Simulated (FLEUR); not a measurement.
# MnPt3: exchange couplings by hand from total energies

Can a spin model with two couplings foretell the energy of a further order of MnPt3?

Calculated with FLEUR MaX-R8.1; PBE; all-electron FLAPW, Dirac cores, scalar-relativistic bands.

**1. The structure**

Symmetry: Pm-3m, No. 221, cubic system. The conventional cell has a = 3.900 Å, b = 3.900 Å, c = 3.900 Å, α = 90.00°, β = 90.00°, γ = 90.00°. Nearest to Mn lie 12 Pt at 2.76 Å. Nearest to Pt lie 4 Mn at 2.76 Å and 8 Pt at 2.76 Å. Farther neighbours are not listed.

Structure file:

```
Mn Pt
1.0
     3.90000    0.00000    0.00000
     0.00000    3.90000    0.00000
     0.00000    0.00000    3.90000
Mn Pt
1 3
Cartesian
  0.0000 0.0000 0.0000
  0.0000 1.9500 1.9500
  1.9500 0.0000 1.9500
  1.9500 1.9500 0.0000
```

**2. The parallel order**

All energies count from this run.

inpgen writes inp.xml from crystal.txt; cutoffs, mixing, functional, smearing and local orbitals are then set in the file. The k list default-1 (kpts.xml, not shown) is a Γ-centred 8×8×8 mesh; where the ranks do not divide the number of points, some are split in two of half the weight.

inp.xml reads:

```
<?xml version="1.0" encoding="UTF-8" standalone="no"?>
<fleurInput fleurInputVersion="0.39">
   <comment>
      MnPt3
   </comment>
   <calculationSetup>
      <cutoffs Kmax="3.6" Gmax="10.8" GmaxXC="10.8" numbands="0"/>
      <scfLoop itmax="90" minDistance="0.00002" maxIterBroyd="15" imix="Anderson" alpha="0.05" precondParam="0.0" spinf="2.0" sdNocoIR="T"/>
      <coreElectrons ctail="T" frcor="F" kcrel="0" coretail_lmax="0"/>
      <xcFunctional name="pbe" relativisticCorrections="F"/>
      <magnetism jspins="2"/>
      <soc l_soc="F" theta="0.0" phi="0.0" spav="F"/>
      <expertModes spex="0" secvar="F"/>
      <geometryOptimization l_f="F" forcealpha="1.0" forcemix="BFGS" epsdisp="0.00001" epsforce="0.00001"/>
      <ldaU l_linMix="F" mixParam="0.05" spinf="1.0"/>
   </calculationSetup>
   <cell>
      <bzIntegration valenceElectrons="63.0" mode="hist" fermiSmearingEnergy="0.00183747">
         <kPointListSelection listName="default-1"/>
         <xi:include xmlns:xi="http://www.w3.org/2001/XInclude" href="kpts.xml"> </xi:include>
      </bzIntegration>
      <xi:include xmlns:xi="http://www.w3.org/2001/XInclude" href="sym.xml"> </xi:include>
      <bulkLattice scale="1.0">
         <bravaisMatrix>
            <row-1>    7.3699318859399998     0.0000000000000000     0.0000000000000000</row-1>
            <row-2>    0.0000000000000000     7.3699318859399998     0.0000000000000000</row-2>
            <row-3>    0.0000000000000000     0.0000000000000000     7.3699318859399998</row-3>
         </bravaisMatrix>
      </bulkLattice>
   </cell>
   <atomSpecies>
      <species name="Manganese 3.500" element="Mn" atomicNumber="25">
         <mtSphere radius="2.54" gridPoints="839" logIncrement="0.015"/>
         <atomicCutoffs lmax="10" lnonsphr="8"/>
         <electronConfig flipSpins="F">
            <coreConfig>(1s1/2) (2s1/2) (2p1/2) (2p3/2)</coreConfig>
            <valenceConfig>(3s1/2) (3p1/2) (3p3/2) (4s1/2) (3d3/2) (3d5/2)</valenceConfig>
            <stateOccupation state="(3d3/2)" spinUp="1.25" spinDown="0.75"/>
            <stateOccupation state="(3d5/2)" spinUp="3.0" spinDown="0.0"/>
         </electronConfig>
         <energyParameters s="4" p="4" d="3" f="4"/>
         <lo type="SCLO" l="0" n="3" eDeriv="0"/>
         <lo type="SCLO" l="1" n="3" eDeriv="0"/>
      </species>
      <species name="Platinum (Pt)" element="Pt" atomicNumber="78">
         <mtSphere radius="2.54" gridPoints="839" logIncrement="0.016"/>
         <atomicCutoffs lmax="10" lnonsphr="8"/>
         <electronConfig flipSpins="F">
            <coreConfig>(1s1/2) (2s1/2) (2p1/2) (2p3/2) (3s1/2) (3p1/2) (3p3/2) (4s1/2) (3d3/2) (3d5/2) (4p1/2) (4p3/2) (5s1/2) (4d3/2) (4d5/2) (4f5/2) (4f7/2)</coreConfig>
            <valenceConfig>(5p1/2) (5p3/2) (6s1/2) (5d3/2) (5d5/2)</valenceConfig>
            <stateOccupation state="(6s1/2)" spinUp="0.500000" spinDown="0.500000"/>
            <stateOccupation state="(5d3/2)" spinUp="1.800000" spinDown="1.800000"/>
            <stateOccupation state="(5d5/2)" spinUp="2.700000" spinDown="2.700000"/>
         </electronConfig>
         <energyParameters s="6" p="6" d="5" f="5"/>
         <lo type="SCLO" l="1" n="5" eDeriv="0"/>
      </species>
   </atomSpecies>
   <atomGroups>
      <atomGroup species="Manganese 3.500">
         <relPos label="                   1">.0000000000 .0000000000 .0000000000</relPos>
         <force calculate="T" relaxXYZ="TTT"/>
      </atomGroup>
      <atomGroup species="Platinum (Pt)">
         <relPos label="                   2">.0000000000 1.000/2.000 1.000/2.000</relPos>
         <relPos label="                   3">1.000/2.000 .0000000000 1.000/2.000</relPos>
         <relPos label="                   4">1.000/2.000 1.000/2.000 .0000000000</relPos>
         <force calculate="T" relaxXYZ="TTT"/>
      </atomGroup>
   </atomGroups>
   <output dos="F" band="F" slice="F">
      <bandDOS minEnergy="-.5*Htr" maxEnergy="0.5*Htr" sigma="0.015" storeEVData="T"/>
      <plotting iplot="0" polar="F">
         <plot TwoD="T" vec1="  1.0  0.0  0.0" vec2="  0.0  1.0  0.0" vec3="  0.0  0.0  1.0" zero="  0.0  0.0  0.0" file="plot"/>
      </plotting>
      <moessbauerParams electricFieldGradient="F" isomerShift="F" coreHyperfine="F" valenceHyperfine="F"/>
   </output>
</fleurInput>
```

crystal.txt reads:

```
MnPt3
&input film=F cartesian=F /
3.90000000000  0.00000000000  0.00000000000
0.00000000000  3.90000000000  0.00000000000
0.00000000000  0.00000000000  3.90000000000
1.8897261246
1.0 1.0 1.0

4
25 0.00000000000  0.00000000000  0.00000000000 : 3.500
78 0.00000000000  0.50000000000  0.50000000000
78 0.50000000000  0.00000000000  0.50000000000
78 0.50000000000  0.50000000000  0.00000000000

&kpt div1=8 div2=8 div3=8 gamma=T /
```

Command:

```
> OMP_NUM_THREADS=1 inpgen -f crystal.txt > inpgen.log  # inp.xml is then edited as shown
> OMP_NUM_THREADS=1 mpirun -n 4 fleur_MPI > fleur.log
```

Output:

```text
Welcome to FLEUR        (www.flapw.de)
      MaX-Release 8.1          (www.max-centre.eu)

 ========== k-point set info ==========
 Selected k-point list: default-1
 k-point list type: mesh
 0 x 0 x 0
 Number of k points: 36

 [... set-up left out ...]
 Iteration:     1   Distance:      30.89093962 me/bohr^3
 Iteration:     2   Distance:      15.65456968 me/bohr^3
 Iteration:     3   Distance:      13.14367229 me/bohr^3
 Iteration:     4   Distance:       9.30503248 me/bohr^3
 Iteration:     5   Distance:       5.37967230 me/bohr^3
[...]
<sumOfEigenvalues value="   -34647.0606136788">
               <coreElectrons value="-34619.3320824112"/>
               <valenceElectrons value="-27.7285312676"/>
            </sumOfEigenvalues>
         [... left out ...]
            <freeEnergy value="-56498.8910917259"/>
            <extrapolationTo0K value="-56498.8907109577"/>
         </totalEnergy>
         <densityConvergence units="me/bohr^3">
            <chargeDensity spin="1" distance="0.0000095162"/>
            <chargeDensity spin="2" distance="0.0000095457"/>
            <overallChargeDensity distance="0.0000068804"/>
            <spinDensity distance="0.0000177769"/>
         </densityConvergence>
      </iteration>
```

Elapsed: 56 s, on 4 MPI ranks of Intel Xeon Platinum 8259CL at 2.50GHz (Skylake/Cascade Lake), shared host; peak memory 0.29 GiB.

Spin moment in the muffin-tin sphere by atom:

```
atom  spin moment in the muffin-tin sphere (μB)
 Mn1                                       3.82
 Pt2                                       0.14
 Pt3                                       0.14
 Pt4                                       0.14
```

This step gave:

```yaml
free_energy: -1537413.1480 eV
program_s_band_gap_on_this_mesh_in_a_metal_only_a_level_spacing: 0 eV
magnetization: 4.209 μB
final_state: ferromagnetic
```

After 25 cycles the largest moment stands at 3.82 μB.

**3. The orders used for the fit**

The other orders were run with the same settings, on meshes that hold the same points. Free energies are divided by the number of Mn atoms; q is in fractions of the reciprocal vectors of the first run's cell.

```
              order  atoms   mesh  free energy (eV)      eV per Mn  largest moment (μB)
                F +      4  8×8×8     -1537413.1480  -1537413.1480                 3.82
AF q=(0,1/2,1/2) +-      8  8×4×8     -3074826.2445  -1537413.1222                 3.80
  AF q=(0,0,1/2) +-      8  8×8×4     -3074826.2207  -1537413.1103                 3.80
```

**4. Counting neighbours**

With E = −Σ J e_i·e_j over ordered pairs of unit vectors, turning a neighbour from parallel to opposed costs 2J a Mn atom. So an order lies 2 Σ n J over the parallel one, n being the opposed neighbours in each shell.

```csv
shell,distance (Å),neighbours,"opposed in AF q=(0,1/2,1/2) +-","opposed in AF q=(0,0,1/2) +-","opposed in AF q=(1/2,1/2,1/2) +-"
J1,3.90,6,4,2,6
J2,5.52,12,8,8,0
J3,6.75,8,0,8,8
```

Only J1 and J2 are kept.

**5. Solving**

```
2 × 4 × J1 + 2 × 8 × J2 = +25.7 meV    (AF q=(0,1/2,1/2) +-)
2 × 2 × J1 + 2 × 8 × J2 = +37.6 meV    (AF q=(0,0,1/2) +-)
J1 = -2.98 meV
J2 = +3.09 meV
```

**6. The test**

The couplings now give the orders that were left out:

```
2 × 6 × (-2.98) = -35.8 meV    (AF q=(1/2,1/2,1/2) +-)
```

The runs themselves:

| order | atoms | mesh | free energy (eV) | eV per Mn | largest moment (μB) | over the parallel order (meV) | foretold (meV) |
| --- | --- | --- | --- | --- | --- | --- | --- |
| AF q=(1/2,1/2,1/2) +- | 8 | 4×8×8 | -3074825.8870 | -1537412.9435 | 3.80 | +204.5 | -35.8 |

**7. Summary of results**

```
J1 (Mn–Mn at 3.90 Å)                : -2.98 meV
J2 (Mn–Mn at 5.52 Å)                : 3.09 meV
largest miss on the orders left out : 240 meV
```

The model misses the order left out by 240 meV, 117 % of the largest distance from the parallel order, so it fails: these couplings alone don't describe the crystal. The largest moments of the orders differ by 0.72 % of the greatest. Shells that were dropped are folded into the couplings or show in the miss.

[Logs and program files are shortened in this print: banners, set-up blocks, solver, clock and traceback lines can be left out without a mark of their own.]

[Logs are printed without paths, hosts, clocks, repeated set-up lines and the standing remarks that a program may print on its own settings, such as how far it seeks lower states.]

[Hosts, paths, dates, database ids (printed as entryN), source tags and the programs' standing remarks are cut or masked in the printed files.]

[Where a cell is said to come from a database of computed structures, the database is the Materials Project.]
